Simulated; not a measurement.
# The GaAs/GaP superlattice along [001]: levels across the interface

Aim: core levels and layer-resolved states across the GaAs/GaP superlattice along [001].

Main program and level: unnamed code; DFT, LDA, plane-wave PAW, default files, scalar-relativistic.

**1. The structure**

The cell holds 16 atoms: 8 Ga, 4 As and 4 P. Its edges and angles: a = 3.926 Å, b = 3.926 Å, c = 22.208 Å, α = 90.0°, β = 90.0°, γ = 90.0°. It derives from GaAs and GaP. How the cell was made: superlattice; lower half GaAs; upper half GaP; 8 atomic planes a side; in-plane lattice 5.5521 Å as the cubic edge; in-plane lattice (Å): 5.5521. The structure's axis is c.

**2. Relaxation**

Atoms near a foreign or missing neighbour move off the ideal sites, so they are relaxed first.

Contents of input.yaml:

```yaml
crystal:
  lattice:
    - [3.9259275598, 0.0, 0.0]
    - [0.0, 3.9259275598, 0.0]
    - [0.0, 0.0, 22.2084]
  atoms:
    - { symbol: Ga, position: [0.0, 0.0, 0.0] }
    - { symbol: As, position: [0.5, 0.0, 0.0649017939] }
    - { symbol: Ga, position: [0.5, 0.5, 0.1298035878] }
    - { symbol: As, position: [0.0, 0.5, 0.1947053817] }
    - { symbol: Ga, position: [0.0, 0.0, 0.2596071757] }
    - { symbol: As, position: [0.5, 0.0, 0.3245089696] }
    - { symbol: Ga, position: [0.5, 0.5, 0.3894107635] }
    - { symbol: As, position: [0.0, 0.5, 0.4543125574] }
    - { symbol: Ga, position: [0.0, 0.0, 0.5192143513] }
    - { symbol: P, position: [0.5, 0.0, 0.5793125574] }
    - { symbol: Ga, position: [0.5, 0.5, 0.6394107635] }
    - { symbol: P, position: [0.0, 0.5, 0.6995089696] }
    - { symbol: Ga, position: [0.0, 0.0, 0.7596071757] }
    - { symbol: P, position: [0.5, 0.0, 0.8197053817] }
    - { symbol: Ga, position: [0.5, 0.5, 0.8798035878] }
    - { symbol: P, position: [0.0, 0.5, 0.9399017939] }
kpoints:
  mp_grid: { grid: [6, 6, 2] }
scf:
  occupations: { method: fermi_dirac, width: 0.02 }
  n_extra_bands: 16
hamiltonian:
  xc: lda
  pseudopotentials: { kind: paw }
output:
  forces: true
relax:
  f_tol: 0.03
  max_steps: 40
  cell: { fix: [a, b, angles] }
```

Launch:

```
$ dft run input.yaml --threads 3 --pin off --max-ram 8192MiB --backend cpu --events-out ev --progress --plain --runs-dir out
```

Numbers of over 12 decimals in the logs are rounded to 6 here.

What it wrote:

```text
scf.n_extra_bands = 16 over 92 filled bands (N_el = 184.0): the run solves 108 bands
Engine: dft, x86_64-unknown-linux-gnu
Pseudopotentials: kind: paw
Pseudopotential: Ga, paw, valence charge 13, recommended cutoff 420 eV (normal), Ga.paw
Pseudopotential: As, paw, valence charge 15, recommended cutoff 420 eV (normal), As.paw
Pseudopotential: P, paw, valence charge 5, recommended cutoff 420 eV (normal), P.paw
Functional definition: SPW92
  exchange = slater_x
  correlation = pw_c
Crystal: 16 atoms, lattice volume = 342.296 Å³
Basis set: ecut = 420 eV, 6779 PW (Γ)
Bands: 108, of which v1, the nominal top of the filled ones, is band 92 counted from 1 (91 counted from 0)
Symmetry: 8 space group operations
Space group: P-4m2 (ITA 115), of the structure as read, at distance tolerance 7.0e-5 Å
k-points: 20 of 72
Non-local potential: Ga, projectors of the file, l = 0: 2, l = 1: 2, l = 2: 3, l = 3: 1
Non-local potential: As, projectors of the file, l = 0: 2, l = 1: 2, l = 2: 3, l = 3: 1
Non-local potential: P, projectors of the file, l = 0: 2, l = 1: 2, l = 2: 2
PAW form: soft (Blöchl's): semilocal exchange-correlation on the pseudo side does not see the compensation charge
PAW frozen core: Ga, regenerated for the run's functional, and the local potential with it (the file was generated under x = pbe(κ = 0.804, μ = 0.219515), c = pbe(β = 0.066725))
PAW frozen core: As, regenerated for the run's functional, and the local potential with it (the file was generated under x = pbe(κ = 0.804, μ = 0.219515), c = pbe(β = 0.066725))
PAW frozen core: P, regenerated for the run's functional, and the local potential with it (the file was generated under x = pbe(κ = 0.804, μ = 0.219515), c = pbe(β = 0.066725))
PAW one-centre angular grid: Ga, 590 points (default); XC on 64 Gauss nodes
PAW one-centre angular grid: As, 590 points (default); XC on 64 Gauss nodes
PAW one-centre angular grid: P, 110 points (default); XC on 64 Gauss nodes
Initial density: superposition of atomic densities (neutral atoms: chi_scale 0, normalization atom), corrected by the library's trained network
Initial wavefunctions: pseudopotential atomic-orbital guess
Functional: x = slater, c = lda
SCF iter   1: F=—  HF=-51660.066414 eV  |F-HF|=—  |Δ(HF+E_count)|=         —  Δρ=5.78e-3  dr2=1.43e-1  ethr=1.77e-3  ⟨swp⟩=7.2  Hψ=8277  notcnv=0  defer=9
preconditioner: auto → Resta (q_TF=auto, 2.460 Å⁻¹)  ε∞=4.0  [insulator: Δε(μ)=0.827 eV  Ē_g=13.855 eV  σ=0.020 eV  W_gap=1.00  n_scr=96 (ndim 8)  ℏωp=24.1 eV  f_vac=0.043  D(μ)=0.00/eV (n_scr^D=0)  ε∞_Penn≈4.0]
SCF iter   2: F=—  HF=-51660.023183 eV  |F-HF|=—  |Δ(HF+E_count)|=   4.32e-2  Δρ=3.16e-3  dr2=3.10e-2  ethr=7.75e-5  ⟨swp⟩=2.5  Hψ=3027  notcnv=0  defer=174
SCF iter   3: F=—  HF=-51660.018366 eV  |F-HF|=—  |Δ(HF+E_count)|=   4.82e-3  Δρ=1.31e-3  dr2=8.25e-3  ethr=1.68e-5  ⟨swp⟩=3.4  Hψ=3276  notcnv=0  defer=174
SCF iter   4: F=—  HF=-51660.017434 eV  |F-HF|=—  |Δ(HF+E_count)|=   9.32e-4  Δρ=3.16e-4  dr2=3.81e-4  ethr=4.49e-6  ⟨swp⟩=2.5  Hψ=2691  notcnv=0  defer=174
SCF iter   5: F=—  HF=-51660.017424 eV  |F-HF|=—  |Δ(HF+E_count)|=   1.01e-5  Δρ=1.23e-4  dr2=5.23e-5  ethr=2.07e-7  ⟨swp⟩=2.1  Hψ=3843  notcnv=0  defer=174
SCF iter   6: F=—  HF=-51660.017513 eV  |F-HF|=—  |Δ(HF+E_count)|=   8.95e-5  Δρ=4.43e-5  dr2=8.88e-6  ethr=2.84e-8  ⟨swp⟩=2.2  Hψ=3982  notcnv=0  defer=174
SCF iter   7: F=—  HF=-51660.017513 eV  |F-HF|=—  |Δ(HF+E_count)|=   1.75e-7  Δρ=1.58e-5  dr2=1.18e-6  ethr=4.83e-9  ⟨swp⟩=2.0  Hψ=3375  notcnv=0  defer=174
SCF iter   8: F=-51660.017512 eV  HF=-51660.017512 eV  |F-HF|=3.78e-9  |Δ(HF+E_count)|=   3.86e-7  Δρ=4.90e-6  dr2=8.01e-8  ethr=5.43e-11  ⟨swp⟩=4.0  Hψ=9900  notcnv=0
SCF 1 converged in 8 iterations: F = -51660.017512 eV  dr2 = 8.01e-8
  greatest PAW one-centre occupation: 0.999 electrons in one spin orbital (limit 2), on the As atom at site 5 (counted from 0), in its partial waves of l = 2
relax step   1: F+E_penalty+E_count = -51660.01751250 eV  Δ(F+E_penalty+E_count) = +0.000e0 eV  max|allowed force component| = 5.198e-2 eV/Å  Δτ_max = 0.0000 Å  P = -2.321 GPa  Ω = 342.296 Å³  fix = [a, b, alpha, beta, gamma]  reactions: a -2.256, b -2.256 GPa  (8 SCF iters, dr2 threshold 1.00e-7 eV, accepted)
Crystal: 16 atoms, lattice volume = 335.517 Å³
Basis set: ecut = 420 eV, 6577 PW (Γ)
Initial density: handed on by an earlier stage of this run
Initial wavefunctions: those handed on with the density
iter 1 solved again at ethr=6.93e-6 eV; its pass at ethr=3.10e-3 eV (dr2=1.27e-2 eV) is discarded
SCF iter   1: F=—  HF=-51660.075167 eV  |F-HF|=—  |Δ(HF+E_count)|=         —  Δρ=1.66e-3  dr2=1.28e-2  ethr=6.93e-6  ⟨swp⟩=3.6  Hψ=10810  notcnv=0
preconditioner: auto → Resta (q_TF=auto, 2.468 Å⁻¹)  ε∞=4.1  [insulator: Δε(μ)=0.989 eV  Ē_g=13.923 eV  σ=0.020 eV  W_gap=1.00  n_scr=96 (ndim 8)  ℏωp=24.3 eV  f_vac=0.024  D(μ)=0.00/eV (n_scr^D=0)  ε∞_Penn≈4.1]
SCF iter   2: F=—  HF=-51660.073119 eV  |F-HF|=—  |Δ(HF+E_count)|=   2.05e-3  Δρ=9.88e-4  dr2=2.92e-3  ethr=6.93e-6  ⟨swp⟩=3.5  Hψ=2677  notcnv=0
SCF iter   3: F=—  HF=-51660.072633 eV  |F-HF|=—  |Δ(HF+E_count)|=   4.87e-4  Δρ=4.13e-4  dr2=7.73e-4  ethr=1.58e-6  ⟨swp⟩=2.1  Hψ=2384  notcnv=0
SCF iter   4: F=—  HF=-51660.072615 eV  |F-HF|=—  |Δ(HF+E_count)|=   1.75e-5  Δρ=6.96e-5  dr2=2.06e-5  ethr=4.20e-7  ⟨swp⟩=2.1  Hψ=2998  notcnv=0
SCF iter   5: F=—  HF=-51660.072615 eV  |F-HF|=—  |Δ(HF+E_count)|=   2.82e-7  Δρ=3.35e-5  dr2=2.91e-6  ethr=1.12e-8  ⟨swp⟩=2.1  Hψ=4027  notcnv=0
SCF iter   6: F=-51660.072613 eV  HF=-51660.072613 eV  |F-HF|=1.71e-7  |Δ(HF+E_count)|=   1.45e-6  Δρ=1.25e-5  dr2=5.16e-7  ethr=8.70e-10  ⟨swp⟩=5.0  Hψ=8090  notcnv=0
SCF 2 converged in 6 iterations: F = -51660.072613 eV  dr2 = 5.16e-7
relax step   2: F+E_penalty+E_count = -51660.07261329 eV  Δ(F+E_penalty+E_count) = -5.510e-2 eV  max|allowed force component| = 3.258e-2 eV/Å  Δτ_max = 0.0194 Å  P = -0.834 GPa  Ω = 335.517 Å³  energy of the carried Pulay correction = +1.527e-3 eV  fix = [a, b, alpha, beta, gamma]  reactions: a -1.231, b -1.231 GPa  (6 SCF iters, dr2 threshold 1.60e-6 eV, accepted)
Crystal: 16 atoms, lattice volume = 335.376 Å³
iter 1 solved again at ethr=2.86e-7 eV; its pass at ethr=3.10e-3 eV (dr2=5.27e-4 eV) is discarded
SCF iter   1: F=—  HF=-51660.072988 eV  |F-HF|=—  |Δ(HF+E_count)|=         —  Δρ=6.10e-4  dr2=5.59e-4  ethr=2.86e-7  ⟨swp⟩=2.7  Hψ=7856  notcnv=0
preconditioner: auto → Resta (q_TF=auto, 2.469 Å⁻¹)  ε∞=4.1  [insulator: Δε(μ)=0.982 eV  Ē_g=13.924 eV  σ=0.020 eV  W_gap=1.00  n_scr=96 (ndim 8)  ℏωp=24.3 eV  f_vac=0.027  D(μ)=0.00/eV (n_scr^D=0)  ε∞_Penn≈4.1]
SCF iter   2: F=—  HF=-51660.072885 eV  |F-HF|=—  |Δ(HF+E_count)|=   1.03e-4  Δρ=3.08e-4  dr2=1.48e-4  ethr=2.86e-7  ⟨swp⟩=1.6  Hψ=2227  notcnv=0
SCF iter   3: F=—  HF=-51660.072865 eV  |F-HF|=—  |Δ(HF+E_count)|=   2.00e-5  Δρ=7.99e-5  dr2=6.72e-5  ethr=8.06e-8  ⟨swp⟩=2.6  Hψ=3765  notcnv=0
SCF iter   4: F=—  HF=-51660.072860 eV  |F-HF|=—  |Δ(HF+E_count)|=   5.33e-6  Δρ=1.84e-5  dr2=1.84e-6  ethr=3.65e-8  ⟨swp⟩=1.9  Hψ=2349  notcnv=0
SCF iter   5: F=—  HF=-51660.072953 eV  |F-HF|=—  |Δ(HF+E_count)|=   9.39e-5  Δρ=6.35e-6  dr2=2.76e-7  ethr=1.00e-9  ⟨swp⟩=2.2  Hψ=3905  notcnv=0
SCF iter   6: F=-51660.072953 eV  HF=-51660.072953 eV  |F-HF|=9.84e-9  |Δ(HF+E_count)|=   4.47e-8  Δρ=2.30e-6  dr2=1.51e-8  ethr=3.61e-11  ⟨swp⟩=5.2  Hψ=8155  notcnv=0
SCF 3 converged in 6 iterations: F = -51660.072953 eV  dr2 = 1.51e-8
relax step   3: F+E_penalty+E_count = -51660.07295337 eV  Δ(F+E_penalty+E_count) = -3.401e-4 eV  max|allowed force component| = 2.322e-3 eV/Å  Δτ_max = 0.0096 Å  P = -0.803 GPa  Ω = 335.376 Å³  energy of the carried Pulay correction = +1.559e-3 eV  fix = [a, b, alpha, beta, gamma]  reactions: a -1.206, b -1.206 GPa  (6 SCF iters, dr2 threshold 6.64e-8 eV, accepted)
Initial wavefunctions: pseudopotential atomic-orbital guess (no wavefunctions were taken with the density)
iter 1 solved again at ethr=9.72e-7 eV; its pass at ethr=3.10e-3 eV (dr2=1.79e-3 eV) is discarded
SCF iter   1: F=—  HF=-51660.071417 eV  |F-HF|=—  |Δ(HF+E_count)|=         —  Δρ=2.47e-5  dr2=4.89e-7  ethr=9.72e-7  ⟨swp⟩=3.4  Hψ=13525  notcnv=0
eigensolver tolerance schedule: the retry pair's looser diagonalisation over-reported the residual by 3653.64 of it (diagonalisation noise at an unbounded share of the residual, at the tolerance the schedule requests for it); recorded, not acted on — ethr = c·dr2/N_el stays at c = 1.0e-1
SCF iter   2: F=—  HF=-51660.071515 eV  |F-HF|=—  |Δ(HF+E_count)|=   9.80e-5  Δρ=1.58e-5  dr2=2.87e-7  ethr=2.66e-10  ⟨swp⟩=3.3  Hψ=5354  notcnv=0
SCF iter   3: F=—  HF=-51660.071515 eV  |F-HF|=—  |Δ(HF+E_count)|=   3.23e-8  Δρ=4.09e-6  dr2=2.47e-8  ethr=1.56e-10  ⟨swp⟩=2.4  Hψ=3791  notcnv=0
SCF iter   4: F=—  HF=-51660.071515 eV  |F-HF|=—  |Δ(HF+E_count)|=   1.88e-8  Δρ=8.34e-7  dr2=5.02e-9  ethr=1.34e-11  ⟨swp⟩=2.0  Hψ=3987  notcnv=0
SCF iter   5: F=—  HF=-51660.071515 eV  |F-HF|=—  |Δ(HF+E_count)|=  8.73e-10  Δρ=3.53e-7  dr2=3.40e-10  ethr=2.73e-12  ⟨swp⟩=2.2  Hψ=3486  notcnv=0
SCF iter   6: F=-51660.071515 eV  HF=-51660.071515 eV  |F-HF|=1.46e-11  |Δ(HF+E_count)|=  3.93e-10  Δρ=1.58e-7  dr2=7.36e-11  ethr=1.00e-12  ⟨swp⟩=4.5  Hψ=7787  notcnv=0
SCF 4 converged in 6 iterations: F = -51660.071515 eV  dr2 = 7.36e-11
relax step   4: F+E_penalty+E_count = -51660.07151466 eV  Δ(F+E_penalty+E_count) = +1.439e-3 eV  max|allowed force component| = 2.317e-3 eV/Å  Δτ_max = 0.0000 Å  P = -0.804 GPa  Ω = 335.376 Å³  fix = [a, b, alpha, beta, gamma]  reactions: a -1.206, b -1.206 GPa  stress off target by 3.52e-4 GPa on what of the cell is left free  SCF on the basis re-selected at this cell (its energy is not comparable with the rows above)  (6 SCF iters)
basis re-selected at this cell: Δ(F+E_penalty+E_count) = +1.439e-3 eV, ΔP = -0.002 GPa vs the last step (what re-selecting the basis moved, of the pressure what is left beyond the Pulay correction that the steps carried, after the strain that the cell walked since its last selection, with what the two solves' SCF thresholds leave and, on support functions, any second-order correction that the steps lacked; it is no m [...]
SCF converged after 6 iterations
Free energy (F): -51660.071515 eV
Harris-Foulkes:  -51660.071515 eV  (|F-HF|=1.46e-11)
Internal energy: -51660.071515 eV  (E = F + TS)
E sigma→0 (E₀):  -51660.071515 eV
Fermi energy:    8.215883 eV
--- Per-component energies (eV) ---
  E_band       = -1518.975300
  E_kinetic    = 1631.936493
  E_local      = -30565.595503  (includes V_loc(G=0)·N_el)
  E_nonlocal   = 893.832455
  E_hartree    = 14997.022023
  E_xc         = -1114.443828
  E_vxc        = -1035.156869  (∫ρ·V_xc dr)
  E_paw        = -24478.493707  (= ΣΔE_a)
  E_vpaw       = -2438.035296  (= ΣTr[D̂ρ^β])
  E_aug_tail   = -0.000979  (compensation charges beyond the density's cutoff)
  E_ewald      = -13046.926635
  E_core_change = 22.598165  (= ΣΔE_core)
  E_smearing   = -0.000000  (= −TS)
  E_closure    = -0.000000  (closes the sum)
  Σ components = -51660.071515   (vs F -51660.071515, Δ=0.00e0)
--- Forces (eV/Å), atoms counted from 1 ---
  atom   1  Ga    -0.00000000     0.00000000     0.00142298
  atom   2  As     0.00000000    -0.00000000     0.00216787
  atom   3  Ga    -0.00000000     0.00000000    -0.00081462
  atom   4  As     0.00000000    -0.00000000    -0.00047260
  atom   5  Ga    -0.00000000     0.00000000     0.00000000
  atom   6  As     0.00000000    -0.00000000     0.00047260
  atom   7  Ga    -0.00000000     0.00000000     0.00081462
  atom   8  As     0.00000000    -0.00000000    -0.00216787
  atom   9  Ga    -0.00000000     0.00000000    -0.00142298
  atom  10  P      0.00000000    -0.00000000    -0.00231668
  atom  11  Ga    -0.00000000     0.00000000     0.00071054
  atom  12  P      0.00000000    -0.00000000     0.00002872
  atom  13  Ga    -0.00000000     0.00000000     0.00000000
  atom  14  P      0.00000000    -0.00000000    -0.00002872
  atom  15  Ga    -0.00000000     0.00000000    -0.00071054
  atom  16  P      0.00000000    -0.00000000     0.00231668
  max |Σ_I F_I| component: 3.68e-16 eV/Å
--- Stress (GPa, compression-positive) ---
       -1.206408       0.000000       0.000000
        0.000000      -1.206408      -0.000000
        0.000000      -0.000000      -0.000352
  P = ⅓ Tr σ = -0.8044 GPa (-8.044 kbar)
--- Relaxed structure (3 steps of the walk, 3 accepted, 1 SCFs on fresh bases) ---
  F+E_penalty+E_count = -51660.07151466 eV   max|allowed force component| = 2.317e-3 eV/Å   (the final SCF, on the basis selected at the relaxed cell)
  cell:  # Å, volume = 335.3759 Å³
    - [3.9259275598, 0.0, 0]
    - [0.0, 3.9259275598, 0.0]
    - [0, 0.0, 21.759421]
  atoms:
    - { symbol: Ga, position: [0, 0.0, 0.000439311] }
    - { symbol: As, position: [0.500000, 0.0, 0.065237] }
    - { symbol: Ga, position: [0.500000, 0.500000, 0.129963] }
    - { symbol: As, position: [0, 0.500000, 0.194788] }
    - { symbol: Ga, position: [0, 0.0, 0.259607] }
    - { symbol: As, position: [0.500000, 0.0, 0.324427] }
    - { symbol: Ga, position: [0.500000, 0.500000, 0.389251] }
    - { symbol: As, position: [0, 0.500000, 0.453977] }
    - { symbol: Ga, position: [0, 0.0, 0.518775] }
    - { symbol: P, position: [0.500000, 0.0, 0.578990] }
    - { symbol: Ga, position: [0.500000, 0.500000, 0.639255] }
    - { symbol: P, position: [0, 0.500000, 0.699426] }
    - { symbol: Ga, position: [0, 0.0, 0.759607] }
    - { symbol: P, position: [0.500000, 0.0, 0.819788] }
    - { symbol: Ga, position: [0.500000, 0.500000, 0.879959] }
    - { symbol: P, position: [0, 0.500000, 0.940224] }
```

It took 91 s on 3 threads of Intel Xeon at 2.80GHz (Skylake/Cascade Lake), shared host; peak memory 1.2 GiB; 3.4 min of CPU time.

The steps of the relaxation:

```tsv
step	energy less that of the first step (eV)	largest force component (eV/Å)	pressure (GPa)	volume (Å³)
1	0.0000	0.0520	-2.32	342.30
2	-0.0551	0.0326	-0.83	335.52
3	-0.0554	0.0023	-0.80	335.38
4*	-0.0540	0.0023	-0.80	335.38
```

Relaxation steps marked * repeat the geometry before them on a plane-wave basis chosen anew for their cell, so energy and pressure can jump there.

The run keeps the 8 symmetry operations that it works with, so distortions that break them were not tested.

```tsv
cell as run	before	after	change
a (Å)	3.926	3.926	+0.0 %
b (Å)	3.926	3.926	+0.0 %
c (Å)	22.208	21.759	-2.0 %
volume (Å³/atom)	21.39	20.96	-2.0 %
```

Numbers from this step:

```
free energy         : -51660.0715 eV
Fermi energy        : 8.216 eV
gap by band count   : 0.9817 eV
symmetry operations : 8
pressure            : -0.8044 GPa
```

The relaxation ends with a largest force component of 0.0023 eV/Å.

[end of part 1 of 3]

[Logs are printed without paths, hosts, clocks, repeated set-up lines and the standing remarks that a program may print on its own settings, such as how far it seeks lower states.]

[Hosts, paths, dates, database ids (printed as entryN), source tags and the programs' standing remarks are cut or masked in the printed files.]

[Maps of the electrostatic potential energy from the program leave out the sawtooth potential of an applied field or a dipole correction, so their vacuum need not be flat; work functions include it.]
